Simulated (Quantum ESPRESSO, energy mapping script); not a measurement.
**CrCuO2: exchange couplings from total energies (strain in the xy plane -1 %)**

How strongly do the moments of CrCuO2 couple under PBE+U (3.5/6 eV), QE, GBRV? The plan is to run several orders and fit a Heisenberg model.

Main program and level: Quantum ESPRESSO 7.5; PBE with U = 3.5 eV on Cr d and U = 6 eV on Cu d, ortho-atomic projectors; plane waves, U on orthogonalised atomic orbitals unless named otherwise, collinear spin, no spin–orbit coupling.

## 1. The starting structure

The structure is trigonal, space group R-3m (No. 166). The conventional cell has a = 2.944 Å, b = 2.944 Å, c = 17.100 Å, α = 90.00°, β = 90.00°, γ = 120.00°. Nearest to Cr lie 6 O at 1.97 Å. Nearest to Cu lie 2 O at 1.85 Å. O has 1 Cu at 1.85 Å and 3 Cr at 1.97 Å nearest. Farther neighbours and most contacts between anions are not listed.

This cell differs from the given one by: strain in the xy plane -1 %. Atoms follow the cell and are not relaxed.

A Hubbard U penalises fractional filling of the shell. It raises the cost of virtual hops to the neighbours, so couplings that rest on such hops usually weaken. These runs use Quantum ESPRESSO.

## 2. Run 1 (parallel; cell A, 8 atoms)

The parallel order is the zero of energy for this cell and mesh.

The potential files are GBRV's for PBE; pw.x takes the functional from them.

Input file pw.in:

```
&control
  calculation = 'scf'
  prefix = 'pw'
  outdir = './tmp/'
  pseudo_dir = './pseudo/'
  verbosity = 'low'
/
&system
  ibrav = 0
  nat = 8
  ntyp = 3
  ecutwfc = 45
  ecutrho = 360
  nbnd = 67
  occupations = 'smearing'
  smearing = 'fd'
  degauss = 0.00367493
  nspin = 2
  starting_magnetization(1) = 0.2143
/
&electrons
  conv_thr = 2.0e-08
  electron_maxstep = 120
  mixing_beta = 0.3
  mixing_mode = 'plain'
/
ATOMIC_SPECIES
  Cr 51.9961 Cr.upf
  Cu 63.5460 Cu.upf
  O 15.9990 O.upf
CELL_PARAMETERS angstrom
  -2.94366600 0.00000000 0.00000000
  0.00000000 5.09857907 0.00000000
  1.47183300 -0.84976318 -5.70000000
ATOMIC_POSITIONS crystal
  Cr 0.25000000 0.75000000 0.50000000
  Cr 0.75000000 0.25000000 0.50000000
  Cu 0.00000000 0.00000000 0.00000000
  Cu 0.50000000 0.50000000 0.00000000
  O 0.83812000 0.94604000 0.67624000
  O 0.33812000 0.44604000 0.67624000
  O 0.66188000 0.55396000 0.32376000
  O 0.16188000 0.05396000 0.32376000
K_POINTS automatic
  7 4 7 0 0 0
HUBBARD {ortho-atomic}
U Cr-3d 3.5
U Cu-3d 6
```

The run is started by

```sh
$ OMP_NUM_THREADS=1 mpirun -n 8 pw.x -nk 8 -in pw.in > pw.out
```

The log of the run:

```text
Program PWSCF v.7.5 starts
[...]
unit-cell volume          =     577.3101 (a.u.)^3
     number of atoms/cell      =            8
[...]
number of electrons       =        90.00
     number of Kohn-Sham states=           67
     kinetic-energy cutoff     =      45.0000  Ry
     charge density cutoff     =     360.0000  Ry
     scf convergence threshold =      2.0E-08
[...]
Exchange-correlation= SLA  PW   PBE  PBE
[...]
Hubbard projectors: ortho-atomic
     Hubbard parameters of DFT+U (Dudarev formulation) in eV:
[...]
atomic species   magnetization
[...]
4 Sym. Ops., with inversion, found
[...]
number of k points=    60  Fermi-Dirac smearing, width (Ry)=  0.0037
[...]
Number of occupied Hubbard levels =   22.8000
     Atomic wfc used for Hubbard projectors are orthogonalized
[...]
iteration #  1     ecut=    45.00 Ry     beta= 0.30
[...]
Number of occupied Hubbard levels =   23.9158
[...]
total energy              =   -1285.20079754 Ry
     estimated scf accuracy    <       7.76468654 Ry
     total magnetization       =     5.92 Bohr mag/cell
     absolute magnetization    =     6.22 Bohr mag/cell
     iteration #  2     ecut=    45.00 Ry     beta= 0.30
[...]
total energy              =   -1287.30795867 Ry
     estimated scf accuracy    <       2.00395493 Ry
     total magnetization       =     6.00 Bohr mag/cell
     absolute magnetization    =     6.29 Bohr mag/cell
     iteration #  3     ecut=    45.00 Ry     beta= 0.30
[...]
total energy              =   -1287.46631177 Ry
     estimated scf accuracy    <       0.25542403 Ry
     total magnetization       =     6.00 Bohr mag/cell
     absolute magnetization    =     6.32 Bohr mag/cell
     iteration #  4     ecut=    45.00 Ry     beta= 0.30
[...]
total energy              =   -1287.52307489 Ry
     estimated scf accuracy    <       0.05332802 Ry
     total magnetization       =     6.00 Bohr mag/cell
     absolute magnetization    =     6.32 Bohr mag/cell
     iteration #  5     ecut=    45.00 Ry     beta= 0.30
[...]
total energy              =   -1287.52774446 Ry
     estimated scf accuracy    <       0.00451170 Ry
     total magnetization       =     6.00 Bohr mag/cell
     absolute magnetization    =     6.34 Bohr mag/cell
     iteration #  6     ecut=    45.00 Ry     beta= 0.30
[...]
total energy              =   -1287.52893566 Ry
     estimated scf accuracy    <       0.00683767 Ry
     total magnetization       =     6.00 Bohr mag/cell
     absolute magnetization    =     6.32 Bohr mag/cell
     iteration #  7     ecut=    45.00 Ry     beta= 0.30
[...]
total energy              =   -1287.52946348 Ry
     estimated scf accuracy    <       0.00045576 Ry
     total magnetization       =     6.00 Bohr mag/cell
     absolute magnetization    =     6.32 Bohr mag/cell
     iteration #  8     ecut=    45.00 Ry     beta= 0.30
[...]
total energy              =   -1287.52955758 Ry
     estimated scf accuracy    <       0.00030629 Ry
     total magnetization       =     6.00 Bohr mag/cell
     absolute magnetization    =     6.32 Bohr mag/cell
     iteration #  9     ecut=    45.00 Ry     beta= 0.30
[...]
total energy              =   -1287.52962015 Ry
     estimated scf accuracy    <       0.00001446 Ry
     total magnetization       =     6.00 Bohr mag/cell
     absolute magnetization    =     6.31 Bohr mag/cell
     iteration # 10     ecut=    45.00 Ry     beta= 0.30
[...]
total energy              =   -1287.52961672 Ry
     estimated scf accuracy    <       0.00001667 Ry
     total magnetization       =     6.00 Bohr mag/cell
     absolute magnetization    =     6.31 Bohr mag/cell
     iteration # 11     ecut=    45.00 Ry     beta= 0.30
[...]
total energy              =   -1287.52962178 Ry
     estimated scf accuracy    <       0.00000358 Ry
     total magnetization       =     6.00 Bohr mag/cell
     absolute magnetization    =     6.31 Bohr mag/cell
     iteration # 12     ecut=    45.00 Ry     beta= 0.30
[...]
total energy              =   -1287.52962222 Ry
     estimated scf accuracy    <       0.00000060 Ry
     total magnetization       =     6.00 Bohr mag/cell
     absolute magnetization    =     6.31 Bohr mag/cell
     iteration # 13     ecut=    45.00 Ry     beta= 0.30
[...]
total energy              =   -1287.52962247 Ry
     estimated scf accuracy    <       0.00000005 Ry
     total magnetization       =     6.00 Bohr mag/cell
     absolute magnetization    =     6.31 Bohr mag/cell
     iteration # 14     ecut=    45.00 Ry     beta= 0.30
[...]
Magnetic moment per site  (integrated on atomic sphere of radius R)
     atom   1 (R=0.277)  charge= 10.8900  magn=  2.4799
     atom   2 (R=0.277)  charge= 10.8900  magn=  2.4799
     atom   3 (R=0.259)  charge= 16.2921  magn=  0.0007
     atom   4 (R=0.259)  charge= 16.2920  magn=  0.0007
     atom   5 (R=0.259)  charge=  5.1816  magn= -0.0238
     atom   6 (R=0.259)  charge=  5.1817  magn= -0.0238
     atom   7 (R=0.259)  charge=  5.1817  magn= -0.0238
     atom   8 (R=0.259)  charge=  5.1816  magn= -0.0238
     End of self-consistent calculation
     =================== HUBBARD OCCUPATIONS ===================
     ------------------------ ATOM    1 ------------------------
     Tr[ns(  1)] (up, down, total) =   3.58409  0.56724  4.15133
     Atomic magnetic moment for atom   1 =   3.01685
     SPIN  1
     eigenvalues:
       0.306  0.306  0.989  0.991  0.991
     eigenvectors (columns):
       0.000  0.000 -1.000 -0.001  0.000
      -0.000 -0.793 -0.000 -0.000 -0.610
      -0.793  0.000  0.001 -0.610  0.000
      -0.610  0.000 -0.001  0.793 -0.000
      -0.000 -0.610  0.000  0.000  0.793
     occupation matrix ns (before diag.):
       0.989 -0.000  0.000  0.000  0.000
      -0.000  0.561 -0.000  0.000 -0.331
       0.000 -0.000  0.561 -0.331  0.000
       0.000  0.000 -0.331  0.736 -0.000
[...]
SPIN  2
     eigenvalues:
[...]
eigenvectors (columns):
[...]
occupation matrix ns (before diag.):
[...]
------------------------ ATOM    2 ------------------------
     Tr[ns(  2)] (up, down, total) =   3.58409  0.56724  4.15133
     Atomic magnetic moment for atom   2 =   3.01685
     SPIN  1
     eigenvalues:
[...]
eigenvectors (columns):
[...]
occupation matrix ns (before diag.):
[...]
SPIN  2
     eigenvalues:
[...]
eigenvectors (columns):
[...]
occupation matrix ns (before diag.):
[...]
------------------------ ATOM    3 ------------------------
     Tr[ns(  3)] (up, down, total) =   4.75699  4.76090  9.51789
     Atomic magnetic moment for atom   3 =  -0.00391
     SPIN  1
     eigenvalues:
[...]
eigenvectors (columns):
[...]
occupation matrix ns (before diag.):
[...]
SPIN  2
     eigenvalues:
[...]
eigenvectors (columns):
[...]
occupation matrix ns (before diag.):
[...]
------------------------ ATOM    4 ------------------------
     Tr[ns(  4)] (up, down, total) =   4.75699  4.76090  9.51788
     Atomic magnetic moment for atom   4 =  -0.00391
     SPIN  1
     eigenvalues:
[...]
eigenvectors (columns):
[...]
occupation matrix ns (before diag.):
[...]
SPIN  2
     eigenvalues:
[...]
eigenvectors (columns):
[...]
occupation matrix ns (before diag.):
       0.855 -0.000  0.000  0.000  0.000
      -0.000  0.982 -0.000  0.000  0.000
       0.000 -0.000  0.982  0.000  0.000
       0.000  0.000  0.000  0.971 -0.000
       0.000  0.000  0.000 -0.000  0.971
     Number of occupied Hubbard levels =   27.3384
     Number of k-points >= 100: set verbosity='high' to print the bands.
     the Fermi energy is    12.2999 ev
!    total energy              =   -1287.52962257 Ry
     estimated scf accuracy    <       0.00000001 Ry
     smearing contrib. (-TS)   =      -0.00000000 Ry
     internal energy E=F+TS    =   -1287.52962257 Ry
     The total energy is F=E-TS. E is the sum of the following terms:
     one-electron contribution =    -826.45241066 Ry
     hartree contribution      =     461.72425695 Ry
     xc contribution           =    -152.50198633 Ry
     ewald contribution        =    -770.73095779 Ry
     Hubbard energy            =       0.43147525 Ry
     total magnetization       =     6.00 Bohr mag/cell
     absolute magnetization    =     6.31 Bohr mag/cell
     convergence has been achieved in  14 iterations
=------------------------------------------------------------------------------=
   JOB DONE.
=------------------------------------------------------------------------------=
```

The job ended after 95 s (8 MPI ranks of Arm Neoverse V1, shared host; peak memory 1.5 GiB; 13 min of CPU time).

Spin moment in the sphere by atom:

```
atom  spin moment in the sphere (μB)
 Cr1                            2.48
 Cr2                            2.48
 Cu3                            0.00
 Cu4                            0.00
  O5                           -0.02
  O6                           -0.02
  O7                           -0.02
  O8                           -0.02
```

The run ends ferromagnetic.

## 3. Run 2 (compensated +−; cell A, 8 atoms)

This order reverses 4 of the 6 neighbours at 2.94 Å and 2 of the 6 neighbours at 5.95 Å, counted for an average magnetic atom.

pw.in: that of step 2 with these lines changed.

```diff
@@ -10,6 +10,6 @@
   nat = 8
-  ntyp = 3
+  ntyp = 4
   ecutwfc = 45
   ecutrho = 360
-  nbnd = 67
+  nbnd = 64
   occupations = 'smearing'
@@ -19,2 +19,3 @@
   starting_magnetization(1) = 0.2143
+  starting_magnetization(2) = -0.2143
 /
@@ -27,3 +28,4 @@
 ATOMIC_SPECIES
-  Cr 51.9961 Cr.upf
+  Cr1 51.9961 Cr.upf
+  Cr2 51.9961 Cr.upf
   Cu 63.5460 Cu.upf
@@ -35,4 +37,4 @@
 ATOMIC_POSITIONS crystal
-  Cr 0.25000000 0.75000000 0.50000000
-  Cr 0.75000000 0.25000000 0.50000000
+  Cr1 0.25000000 0.75000000 0.50000000
+  Cr2 0.75000000 0.25000000 0.50000000
   Cu 0.00000000 0.00000000 0.00000000
@@ -46,3 +48,4 @@
 HUBBARD {ortho-atomic}
-U Cr-3d 3.5
+U Cr1-3d 3.5
+U Cr2-3d 3.5
 U Cu-3d 6
```

The log of the run:

```text
[banner, memory and clock lines left out]
Program PWSCF v.7.5 starts
[...]
unit-cell volume          =     577.3101 (a.u.)^3
     number of atoms/cell      =            8
[...]
number of electrons       =        90.00
     number of Kohn-Sham states=           64
     kinetic-energy cutoff     =      45.0000  Ry
     charge density cutoff     =     360.0000  Ry
     scf convergence threshold =      2.0E-08
[...]
Exchange-correlation= SLA  PW   PBE  PBE
[...]
Hubbard projectors: ortho-atomic
     Hubbard parameters of DFT+U (Dudarev formulation) in eV:
[...]
atomic species   magnetization
[...]
4 Sym. Ops., with inversion, found ( 2 have fractional translation)
[...]
number of k points=    60  Fermi-Dirac smearing, width (Ry)=  0.0037
[...]
Number of occupied Hubbard levels =   22.8000
     Atomic wfc used for Hubbard projectors are orthogonalized
[...]
iteration #  1     ecut=    45.00 Ry     beta= 0.30
[...]
Number of occupied Hubbard levels =   23.8833
[...]
total energy              =   -1285.22655735 Ry
     estimated scf accuracy    <       7.74367284 Ry
     total magnetization       =     0.00 Bohr mag/cell
     absolute magnetization    =     5.95 Bohr mag/cell
     iteration #  2     ecut=    45.00 Ry     beta= 0.30
[...]
total energy              =   -1287.31811464 Ry
     estimated scf accuracy    <       1.88581436 Ry
     total magnetization       =    -0.00 Bohr mag/cell
     absolute magnetization    =     6.17 Bohr mag/cell
     iteration #  3     ecut=    45.00 Ry     beta= 0.30
[...]
total energy              =   -1287.46737089 Ry
     estimated scf accuracy    <       0.25074518 Ry
     total magnetization       =    -0.00 Bohr mag/cell
     absolute magnetization    =     6.26 Bohr mag/cell
[...]
total energy              =   -1287.53076451 Ry
[...]
iteration # 13     ecut=    45.00 Ry     beta= 0.30
[...]
total energy              =   -1287.53076463 Ry
     estimated scf accuracy    <       0.00000002 Ry
     total magnetization       =     0.00 Bohr mag/cell
     absolute magnetization    =     6.25 Bohr mag/cell
     iteration # 14     ecut=    45.00 Ry     beta= 0.30
[...]
Magnetic moment per site  (integrated on atomic sphere of radius R)
     atom   1 (R=0.277)  charge= 10.8861  magn=  2.4514
     atom   2 (R=0.277)  charge= 10.8861  magn= -2.4514
     atom   3 (R=0.259)  charge= 16.2921  magn= -0.0000
[...]
atom   7 (R=0.259)  charge=  5.1820  magn= -0.0084
     atom   8 (R=0.259)  charge=  5.1820  magn=  0.0084
     End of self-consistent calculation
     =================== HUBBARD OCCUPATIONS ===================
     ------------------------ ATOM    1 ------------------------
     Tr[ns(  1)] (up, down, total) =   3.56888  0.58154  4.15042
     Atomic magnetic moment for atom   1 =   2.98735
     SPIN  1
     eigenvalues:
       0.295  0.307  0.987  0.989  0.991
     eigenvectors (columns):
       0.000 -0.005 -0.981  0.000 -0.193
      -0.783  0.000 -0.000 -0.622  0.000
[...]
occupation matrix ns (before diag.):
[...]
SPIN  2
     eigenvalues:
[...]
eigenvectors (columns):
[...]
occupation matrix ns (before diag.):
[...]
------------------------ ATOM    2 ------------------------
     Tr[ns(  2)] (up, down, total) =   0.58154  3.56889  4.15043
     Atomic magnetic moment for atom   2 =  -2.98735
     SPIN  1
     eigenvalues:
[...]
eigenvectors (columns):
[...]
occupation matrix ns (before diag.):
[...]
------------------------ ATOM    3 ------------------------
     Tr[ns(  3)] (up, down, total) =   4.75896  4.75896  9.51792
     Atomic magnetic moment for atom   3 =  -0.00000
[...]
------------------------ ATOM    4 ------------------------
     Tr[ns(  4)] (up, down, total) =   4.75896  4.75896  9.51792
     Atomic magnetic moment for atom   4 =  -0.00000
     SPIN  1
     eigenvalues:
[...]
eigenvectors (columns):
[...]
occupation matrix ns (before diag.):
[...]
SPIN  2
     eigenvalues:
[...]
eigenvectors (columns):
[...]
occupation matrix ns (before diag.):
[...]
-0.000  0.000  0.000  0.971 -0.000
       0.000  0.000  0.000 -0.000  0.971
     Number of occupied Hubbard levels =   27.3367
     Number of k-points >= 100: set verbosity='high' to print the bands.
     the Fermi energy is    12.3376 ev
!    total energy              =   -1287.53076473 Ry
     estimated scf accuracy    <          2.9E-09 Ry
     smearing contrib. (-TS)   =      -0.00000000 Ry
     internal energy E=F+TS    =   -1287.53076473 Ry
     The total energy is F=E-TS. E is the sum of the following terms:
     one-electron contribution =    -826.40790330 Ry
     hartree contribution      =     461.66316294 Ry
     xc contribution           =    -152.48886377 Ry
     ewald contribution        =    -770.73095779 Ry
     Hubbard energy            =       0.43379719 Ry
     total magnetization       =    -0.00 Bohr mag/cell
     absolute magnetization    =     6.25 Bohr mag/cell
     convergence has been achieved in  14 iterations
```

Elapsed: 92 s, on 8 MPI ranks; peak memory 1.5 GiB; 12 min of CPU time.

Spin moment in the sphere by atom:

```
atom  spin moment in the sphere (μB)
 Cr1                            2.45
 Cr2                           -2.45
 Cu3                            0.00
 Cu4                            0.00
  O5                           -0.01
  O6                            0.01
  O7                           -0.01
  O8                            0.01
```

The run ends antiferromagnetic, 7.77 meV a magnetic atom below the parallel order of its cell.

## 4. Order 3: parallel, cell B of 8 atoms

The parallel order again, as the reference for this cell.

This run holds the same structure in another cell (b 5.099 → 2.944 Å, c 5.948 → 11.526 Å, α 98.2 → 82.7°, β 104.3 → 82.7°, γ 90.0 → 60.0°).

Input file pw.in:

```
&control
  calculation = 'scf'
  prefix = 'pw'
  outdir = './tmp/'
  pseudo_dir = './pseudo/'
  verbosity = 'low'
/
&system
  ibrav = 0
  nat = 8
  ntyp = 3
  ecutwfc = 45
  ecutrho = 360
  nbnd = 67
  occupations = 'smearing'
  smearing = 'fd'
  degauss = 0.00367493
  nspin = 2
  starting_magnetization(1) = 0.2143
/
&electrons
  conv_thr = 2.0e-08
  electron_maxstep = 120
  mixing_beta = 0.3
  mixing_mode = 'plain'
/
ATOMIC_SPECIES
  Cr 51.9961 Cr.upf
  Cu 63.5460 Cu.upf
  O 15.9990 O.upf
CELL_PARAMETERS angstrom
  1.47183300 -2.54928954 0.00000000
  2.94366600 0.00000000 0.00000000
  1.47183300 -0.84976318 11.40000000
ATOMIC_POSITIONS crystal
  Cr 0.75000000 0.75000000 0.75000000
  Cr 0.25000000 0.25000000 0.25000000
  Cu 0.00000000 0.00000000 0.00000000
  Cu 0.50000000 0.50000000 0.50000000
  O 0.94604000 0.94604000 0.16188000
  O 0.44604000 0.44604000 0.66188000
  O 0.55396000 0.55396000 0.33812000
  O 0.05396000 0.05396000 0.83812000
K_POINTS automatic
  8 8 8 0 0 0
HUBBARD {ortho-atomic}
U Cr-3d 3.5
U Cu-3d 6
```

The log of the run:

```text
[banner, memory and clock lines left out]
Program PWSCF v.7.5 starts
[...]
unit-cell volume          =     577.3101 (a.u.)^3
     number of atoms/cell      =            8
[...]
number of electrons       =        90.00
     number of Kohn-Sham states=           67
     kinetic-energy cutoff     =      45.0000  Ry
     charge density cutoff     =     360.0000  Ry
[...]
The total energy is F=E-TS. E is the sum of the following terms:
     one-electron contribution =    -826.45394108 Ry
     hartree contribution      =     461.72594452 Ry
     xc contribution           =    -152.50214491 Ry
     ewald contribution        =    -770.73095725 Ry
     Hubbard energy            =       0.43146892 Ry
     total magnetization       =     6.00 Bohr mag/cell
     absolute magnetization    =     6.31 Bohr mag/cell
     convergence has been achieved in  15 iterations
[key lines of the parts left out:]
!    total energy              =   -1287.52962981 Ry
the Fermi energy is    12.3350 ev
```

The job ended after 1.9 min (8 MPI ranks; peak memory 1.6 GiB; 15 min of CPU time).

The run ends ferromagnetic. For each magnetic atom its energy differs from the parallel run of the first cell by -0.05 meV, an error that one common reference would have brought in.

(Continued in part 2 of 2.)

[Logs and program files are shortened in this print: banners, set-up blocks, solver, clock and traceback lines can be left out without a mark of their own.]

[Logs are printed without paths, hosts, clocks, repeated set-up lines and the standing remarks that a program may print on its own settings, such as how far it seeks lower states.]

[Hosts, paths, dates, database ids (printed as entryN), source tags and the programs' standing remarks are cut or masked in the printed files.]

[Where a cell is said to come from a database of computed structures, the database is the Materials Project.]
